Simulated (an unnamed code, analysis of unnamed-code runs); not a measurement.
# V_S (site 1) in Li9S3N (Pm-3m), charge +1, part 2 of 2

How does the lattice of Li9S3N (Pm-3m) respond to V_S (site 1) at charge +1, and which states lie at the filling edge? The model is a cell of 104 host atoms with 1 S taken out.

unnamed code; plane-wave PAW DFT, PBEsol; relaxation and single points of a defect supercell at fixed charge in a uniform background.

So far: Set-up; Relaxation, PBEsol.

### Step 3. Single point

Level of this step: plane-wave PAW DFT, PBEsol; single point of a charged defect supercell on the structure relaxed with PBEsol (unnamed code).

This run also reports how far each state near the gap is spread, and the spin density at the nuclei.

The input, qp1_M1.point/input.yaml:

```yaml
crystal:
  checkpoint: "../qp1_M1.relax_smeared.run"
  host: checkpoint
total_charge: 1
basis:
  ecutwfc: 420
  xc_grid: 2
hamiltonian:
  xc: pbesol
kpoints:
  mp_grid: { grid: [1, 1, 1] }
magnetization:
  spin_polarized: true
  initial_magnetization: 1
  spin_locking: { lock_magnetization: hard }
scf:
  occupations: { method: fermi_dirac, width: 0.01 }
  max_iter: 80
output:
  forces: true
  eigenvalues: true
  charged_corrections:
    epsilon: 4.54
    static_epsilon: 11.18
    defect_position: [0.25, 0.5, 0.25]
  eigenstates: { localisation: true }
  populations: true
  efg: {}
  band_densities: [{ bands: [v1, v1] }, { bands: [c1, c1] }]
  write_density: true
  write_potential: true
  volumetric_format: npy
checkpoint:
  read: "../qp1_M1.relax_smeared.run"
  write: "../qp1_M1.point.run"
  compress: false
  write_wavefunctions: false
  write_every: 100000
```

Started as:

```console
> dft run input.yaml --threads 4 --pin off --max-ram 7536MiB --backend cpu --events-out ev --progress --plain --runs-dir out
```

Numbers of over 12 decimals in the logs are rounded to 6 here.

Log:

```text
[...]
crystal.checkpoint: the structure is that of <dir>, a `relax` run, at its step 4: its result, under pbesol at a charge of 1 e; 103 atoms read, 0 with a starting moment; crystal.structure_sha256 for this input is
[...]
Crystal: 103 atoms, lattice volume = 1298.402 Å³
Basis set: ecut = 420 eV, 25413 PW (Γ), exchange–correlation on 150×150×150 points (8 copies of the dense FFT grid, shifted against one another)
Bands: 300, of which v1, the nominal top of the filled ones, is band 197 counted from 1 (196 counted from 0)
Symmetry: 1 space group operations
[...]
k-points: 1
[...]
Stability of the state it starts from, as read at its close in the collinear treatment: not read negative (Ritz values of 1 − χ₀K, real part plus size of imaginary part, from 1.0 to 1.3, by its mixing steps under no symmetry); [...]
Starting moments: Σ|m| = 1 μB on 103 of 103 sites; this step starts from the density that it was given
[...]
SCF iter   1: F=—  HF=-38107.018814 eV  |F-HF|=—  |Δ(HF+E_count)|=         —  Δρ=8.43e-7 (↑8.16e-7 ↓8.43e-7)  dr2=4.16e-8  dr2_m=3.45e-11  M=1.000 μB ∫|m|=1.054 μB  β_m=0.30  ethr=3.35e-11  ⟨swp⟩=4.5  Hψ=1378  notcnv=0
[...]
SCF iter   2: F=-38107.018814 eV  HF=-38107.018814 eV  |F-HF|=1.76e-9  |Δ(HF+E_count)|=   5.62e-9  Δρ=2.69e-7 (↑2.38e-7 ↓2.69e-7)  dr2=3.01e-9  dr2_m=2.23e-11  M=1.000 μB ∫|m|=1.054 μB  ethr=1.06e-11  ⟨swp⟩=6.0  Hψ=1999  notcnv=0
SCF 1 converged in 2 iterations: F = -38107.018814 eV  dr2 = 3.01e-9
[...]
SCF converged after 2 iterations
[...]
Magnetization: 1.0000 μB (197.0000 up, 196.0000 down)
Absolute magnetization: 1.0541 μB (∫|ρ↑−ρ↓|, with the PAW one-centre terms)
[...]
Per-site moments (μB) at R_I (Å): [(4.0511546420766455e-5, 0.837833), (4.0734510943102484e-5, 0.837826), (0.00780132, 0.830592), [... 100 left out ...]
Free energy (F): -38107.018814 eV
[...]
Internal energy: -38107.018814 eV  (E = F + TS)
E sigma→0 (E₀):  -38107.018814 eV
Fermi energy:    4.731118 (↑ 5.148774, ↓ 4.345593) eV
[...]
--- Forces (eV/Å), atoms counted from 1 ---
  atom   1  Li     0.00016543     0.00014025     0.00046682
  atom   2  Li    -0.00021488    -0.00083656    -0.00009185
  atom   3  Li     0.00015662     0.00026294     0.00043311
  atom   4  Li    -0.00016460     0.00075319    -0.00028195
  [... 1 atom left out ...]
  atom   6  Li     0.00113367    -0.00009690    -0.00029241
  atom   7  Li     0.00030510     0.00035166     0.00014484
  atom   8  Li    -0.00066103    -0.00046533    -0.00023278
  [... 18 atoms left out ...]
  atom  27  Li    -0.00060993    -0.00045796     0.00031227
  atom  28  Li    -0.00051170     0.00015609    -0.00070759
  [... 2 atoms left out ...]
  atom  31  Li    -0.00031833    -0.00026512     0.00001356
  [... 1 atom left out ...]
  atom  33  Li     0.00023383    -0.00005957    -0.00010330
  [... 1 atom left out ...]
  atom  35  Li     0.00024681    -0.00047183    -0.00038495
  [... 68 atoms left out ...]
  max |Σ_I F_I| component: 7.19e-6 eV/Å
--- PAW observables at the nuclei: V_zz in 10²¹ V/m², potentials from the cell's mean, atoms counted from 1 ---
  [... 4 lines on atoms farther from the defect left out ...]
  atom   3  Li V_zz =    -0.339394   η = 0.4706   by run symmetry: allowed
            electrostatic potential = -165.775110 V   contact ρ = 93.139487 e/Å³   contact ρ_s (e/Å³): all electrons +0.024355, valence +0.022761
  atom   4  Li V_zz =    -0.339511   η = 0.4720   by run symmetry: allowed
[...]
atom   6  Li V_zz =    -0.339233   η = 0.4705   by run symmetry: allowed
[...]
atom   7  Li V_zz =    +0.022006   η = 0.0951   by run symmetry: allowed
[...]
atom   8  Li V_zz =    -0.339279   η = 0.4701   by run symmetry: allowed
[...]
atom  27  Li V_zz =    -0.339516   η = 0.4717   by run symmetry: allowed
[...]
atom  28  Li V_zz =    -0.339356   η = 0.4706   by run symmetry: allowed
[...]
atom  31  Li V_zz =    -0.339585   η = 0.4717   by run symmetry: allowed
[...]
atom  33  Li V_zz =    +0.022419   η = 0.0940   by run symmetry: allowed
[...]
atom  35  Li V_zz =    -0.339604   η = 0.4721   by run symmetry: allowed
[...]
--- Charged-cell corrections in eV (Makov–Payne, q = +1.000 e, ε = 4.540 of the electrons, 11.180 with the ions) ---
[...]
E_corr1          = +0.412447  (monopole, q²α_M/2εL)
  F Makov-Payne    = n/a  (the rows are of the electrons' constant alone; dft place-levels tells what screens the charge)
[...]
--- Band table (eV) ---
[...]
--- Löwdin populations: 103 sites ---
  site symbol       q [e]    m [muB]
     0     Li      2.3589     0.0016
     1     Li      2.3589     0.0016
     2     Li      2.3834     0.0534
     3     Li      2.3833     0.0532
  [... 1 atom left out ...]
     5     Li      2.3835     0.0535
     6     Li      2.3872     0.0308
     7     Li      2.3835     0.0536
  [... 18 atoms left out ...]
    26     Li      2.3833     0.0532
    27     Li      2.3834     0.0534
  [... 2 atoms left out ...]
    30     Li      2.3832     0.0531
  [... 1 atom left out ...]
    32     Li      2.3872     0.0308
  [... 1 atom left out ...]
    34     Li      2.3832     0.0531
  [... 68 atoms left out ...]
  spilling = 0.016378 (of n_electrons = 393.000000)
--- Band densities, each state counted as filled ---
  window                                       electrons  max residual (eV)  cut levels
  bands: [v1, v1]                    1.000000 + 1.000000             4.7e-5           0
  bands: [c1, c1]                    1.000000 + 1.000000             8.9e-6           0
```

Elapsed: 16 s, on 4 threads of Intel Xeon 6975P-C (Granite Rapids), shared host; peak memory 2.4 GiB; 60 s of CPU time.

From eigenstates.tsv, first k-point; energies on the run's zero. The participation number counts the atoms that a state is spread over, of 103; bands count from 0.

```
spin  band  energy (eV)  occupation  participation  largest share on  share
down   190        3.423        1.00           18.9               N13   0.10
down   191        3.437        1.00           15.0               N13   0.15
down   192        3.437        1.00           15.1               N26   0.15
down   193        3.507        1.00           24.7               N26   0.08
down   194        3.533        1.00           21.2               N13   0.10
down   195        3.533        1.00           21.1               N26   0.10
down   196        5.151        0.00           24.3               Li6   0.07
down   197        6.011        0.00           86.3              Li93   0.01
down   198        6.169        0.00           86.5               Li6   0.02
down   199        6.604        0.00           64.5              Li71   0.04
down   200        7.337        0.00           85.4               S76   0.02
  up   191        3.432        1.00           14.4               N13   0.16
  up   192        3.432        1.00           14.4               N26   0.16
  up   193        3.502        1.00           24.7               N26   0.08
  up   194        3.527        1.00           20.8               N13   0.10
  up   195        3.527        1.00           20.7               N26   0.10
  up   196        4.311        1.00           21.3               Li6   0.07
  up   197        5.987        0.00           86.5               Li1   0.01
  up   198        6.054        0.00           89.1              Li42   0.01
  up   199        6.579        0.00           63.0              Li71   0.04
  up   200        6.941        0.00           15.7              Li33   0.14
  up   201        7.042        0.00           20.8               Li3   0.10
```

Under PBEsol at the zone centre alone, the highest filled state is spin up, spread over 21 of 103 atoms, and the lowest empty one, 0.84 eV above it, is spin down, spread over 24 of 103 atoms.

Valence electrons by atom (Löwdin), nearest atoms first, with the excess over far atoms of the same element, which can also hold differences between inequivalent host sites (the log counts sites from 0):

```
atom  distance from the centre (Å)  electrons  excess
Li28                          2.59      2.383   0.023
Li35                          2.59      2.383   0.023
 Li8                          2.59      2.383   0.023
 Li4                          2.60      2.383   0.023
Li27                          2.60      2.383   0.023
Li31                          2.60      2.383   0.023
 Li3                          2.60      2.383   0.023
 Li6                          2.60      2.383   0.023
```

The atoms' spheres hold 0.17 of the 1 μB, none over 0.02 μB.

Contact couplings A = (2/3) μ0 ge μB gN μN ρs / (2S h), for each element's most abundant magnetic isotope:

```
atom  isotope  distance from the centre (Å)  contact spin density (e/Å³)  A (MHz)
 S25      33S                          7.71                        0.219     11.1
 S63      33S                          7.71                        0.219     11.1
S102      33S                          7.71                        0.144      7.3
 Li7      7Li                          2.92                       0.0249      6.4
Li33      7Li                          2.91                       0.0249      6.4
 Li8      7Li                          2.59                       0.0245      6.3
 Li6      7Li                          2.60                       0.0244      6.3
 Li3      7Li                          2.60                       0.0244      6.3
Li28      7Li                          2.59                       0.0243      6.3
 Li4      7Li                          2.60                       0.0242      6.2
```

Spin density in the bc plane at fractional x = 0.250, through the centre, with atoms of Li and S within 0.45 Å of it.

Ten even steps from '_' (-0.07 × 1e-2 e/Å³) to '@' (3.26 × 1e-2 e/Å³), each cell a mean:
```
__________......________________________________......________
__________......________________________________......________
______________________________________________________________
______________________________________________________________
______________________________________________________________
______________________________________________________________
______________________________________________________________
______________________________________________________________
______________________________________________________________
__________....____________________________________..__________
__________......________________________________......________
__________....__________________________________....__________
____________________________......____________________________
________________________..::::::::::..________________________
______________________::--====++++==--::..____________________
__________________..::--++**########**==--..__________________
__________________::--++##%%@@@@@@%%##**==--..________________
________________..::==**##@@@@@@@@@@%%##++--..________________
__________________::==**##%%@@@@@@@@%%##++--..________________
__________________..--==**##%%%%%%%%##++==::..________________
____________________..--==++********++--::..__________________
______________________..::----====--::..______________________
__________________________....::......________________________
______________________________________________________________
```
Columns run along b (10.9 Å), rows up along c (10.9 Å). Atoms in or near the plane, at fractional coordinates: Li at (0.23, 0.25), S at (0.25, 0.00), S at (0.00, 0.25), Li at (0.25, 0.75), S at (0.25, 0.50), S at (0.00, 0.75), Li at (0.77, 0.25), S at (0.75, 0.00), Li at (0.75, 0.75), S at (0.75, 0.50), S at (0.50, 0.75).

Electrostatic potential energy in the bc plane at fractional x = 0.250, through the centre, with atoms of Li and S within 0.45 Å of it. With pseudopotentials it is smooth inside the atoms' cores, unlike the true potential.

Values in eV, 13 rows by 16 columns, each cell a mean:
```
  8   7   4 -17 -22  -1   7   8   8   7   4 -18 -22   0   7   8
  6   7   6   5   4   6   7   6   6   6   6   5   4   6   7   6
-22  -1   5  -7 -10   3   4 -18 -22   0   5  -6 -11   3   4 -18
-28  -4   4 -13 -18   2   2 -25 -28  -4   4 -12 -19   2   2 -25
  2   6   6   5   4   6   6   3   2   6   6   5   4   6   6   4
  8   7   5  -9 -13   3   7   7   8   7   5  -9 -13   3   7   7
  8   7   2 -27 -29  -6   7   8   8   7   2 -28 -30  -5   7   8
  7   7   6  -3  -7   4   7   7   7   7   6  -4  -7   4   7   7
 -5   5   5   2   3   6   7   7   7   7   6   4   1   4   6  -2
-29  -6   1 -22 -16   4   7   8   8   7   5  -8 -26  -4   1 -28
-15   2   4  -4  -2   5   7   7   8   7   6   1  -5   3   5 -10
  7   7   6   2   1   6   7   7   7   7   6   2   1   6   7   7
  8   7   3 -24 -28  -4   7   7   8   7   2 -25 -28  -3   7   8
```
Columns run along b (10.9 Å; values clipped at the 3rd and 97th percentile), rows up along c (10.9 Å). Atoms in or near the plane, at fractional coordinates: Li at (0.23, 0.25), S at (0.25, 0.00), S at (0.00, 0.25), Li at (0.25, 0.75), S at (0.25, 0.50), S at (0.00, 0.75), Li at (0.77, 0.25), S at (0.75, 0.00), Li at (0.75, 0.75), S at (0.75, 0.50), S at (0.50, 0.75).

Valence density in the bc plane at fractional x = 0.250, through the centre, with atoms of Li and S within 0.45 Å of it. It is the smooth field of the valence electrons, not physical close to the nuclei.

Ten steps, logarithmic in the rise over the least value, from '_' (0.0 e/Å³) to '@' (6.3 e/Å³), each cell a mean:
```
______..--==**++++**++--..__________..::==++**++**++==::..____
______..::--==++++++--::..____________..--==++++++==--..______
::........::::------::........::::........::------::........::
====--::................::--======--::..................::--==
**++==--....::++++......--==++****++==::....--++==....::==++**
==**++==::..**@@@@++..::--++**==++**==--..::##@@%%--..--==**++
++**++--::..==%%%%==..::--++**++++**==--....**%%##::..::==++++
++++==::................::==++++++==--::..............::--==++
----::........::::........::------::::......::::::......::::--
..........::--====--::..................::--======--::........
______..::==++****++==::..____________::--++****++++--..______
______..--++**++==**++--..__________..::==++++==++++==::..____
______..--++**++++**++--..__________..::==++**++**++==::..____
______..::--++++++++==::..____________..--==++++++==--..______
::::......::--------::..______________....::------::........::
====--::..............____________________..............::--==
**++==--::..--++--__________________________..====::..::==++**
==**++==::--%%@@%%::________________________++@@@@**::--==**++
++**++--::::##%%**..________________________==%%%%++..--==++++
++++==::......::....________________________..::::....::--==++
----::......::::::::....________________....::::::......::::--
..........--========--::..____________..::--======--::........
______..::==++****++==--..____________::--++******++--::______
______..--++**====**++--..__________..::==**++==++**==::..____
```
Columns run along b (10.9 Å), rows up along c (10.9 Å). Atoms in or near the plane, at fractional coordinates: Li at (0.23, 0.25), S at (0.25, 0.00), S at (0.00, 0.25), Li at (0.25, 0.75), S at (0.25, 0.50), S at (0.00, 0.75), Li at (0.77, 0.25), S at (0.75, 0.00), Li at (0.75, 0.75), S at (0.75, 0.50), S at (0.50, 0.75).

From the caveats of place-levels on the PBEsol run of this state at the zone centre alone, each cut to its opening words:

- charge +1 (1 μB): its only k-point is the zone centre, where a defect's energies can be off by tenths of an eV or more

### Step 4. Summary of results

| Item | Value |
| --- | --- |
| charge | +1 |
| total moment | 1.00 μB, locked in the input |
| energy gained in the first finished relaxation of this state as set up | 1.78 eV, from the randomly displaced start |
| largest displacement from the ideal sites | 0.19 Å |
| atoms nearest to the centre | Li 2.59, Li 2.59, Li 2.59, Li 2.60, Li 2.60, Li 2.60, Li 2.60, Li 2.60 Å |
| highest filled state at the first k-point | spin up, spread over 21 of 103 atoms |
| lowest empty state at the first k-point | 0.84 eV above it, spin down, spread over 24 of 103 atoms |
| largest contact hyperfine coupling | 11.1 MHz (33S, S25) |

In words: At charge +1 the cell relaxes by 1.78 eV from its start (a figure that depends in part on that start) in its first finished relaxation; after the last one (PBEsol) atoms stand up to 0.19 Å from the ideal sites; at the first k-point the highest filled state is spread over 21 of 103 atoms and the lowest empty one lies 0.84 eV above it. place-levels (PBEsol) holds charge +1 at 1 μB. The energy fell by 1.781 eV from the randomly displaced start; against the sites as typed, Li7 ends farthest off, by 0.19 Å, once the mean shift is taken out. Against a neutral run at the same places, place-levels reads the difference in charge as narrow (1.82 Å where it is widest against the cell, wide from 1.89 Å); the carrier so read can be that of either run. What this leaves open: sampling at the zone centre alone can move energies of charged and open-shell states by tenths of an eV or more in cells of this size; PBEsol makes the gap too small and tends to spread out bound carriers.

[Logs are printed without paths, hosts, clocks, repeated set-up lines and the standing remarks that a program may print on its own settings, such as how far it seeks lower states.]

[Hosts, paths, dates, database ids (printed as entryN), source tags and the programs' standing remarks are cut or masked in the printed files.]

[A defect's name tells the site on which it was built; relaxed atoms can leave that site.]

[For some hosts the program warned that the k-mesh of the response run may be too coarse for force constants and the static dielectric constant; such warnings are not shown here.]
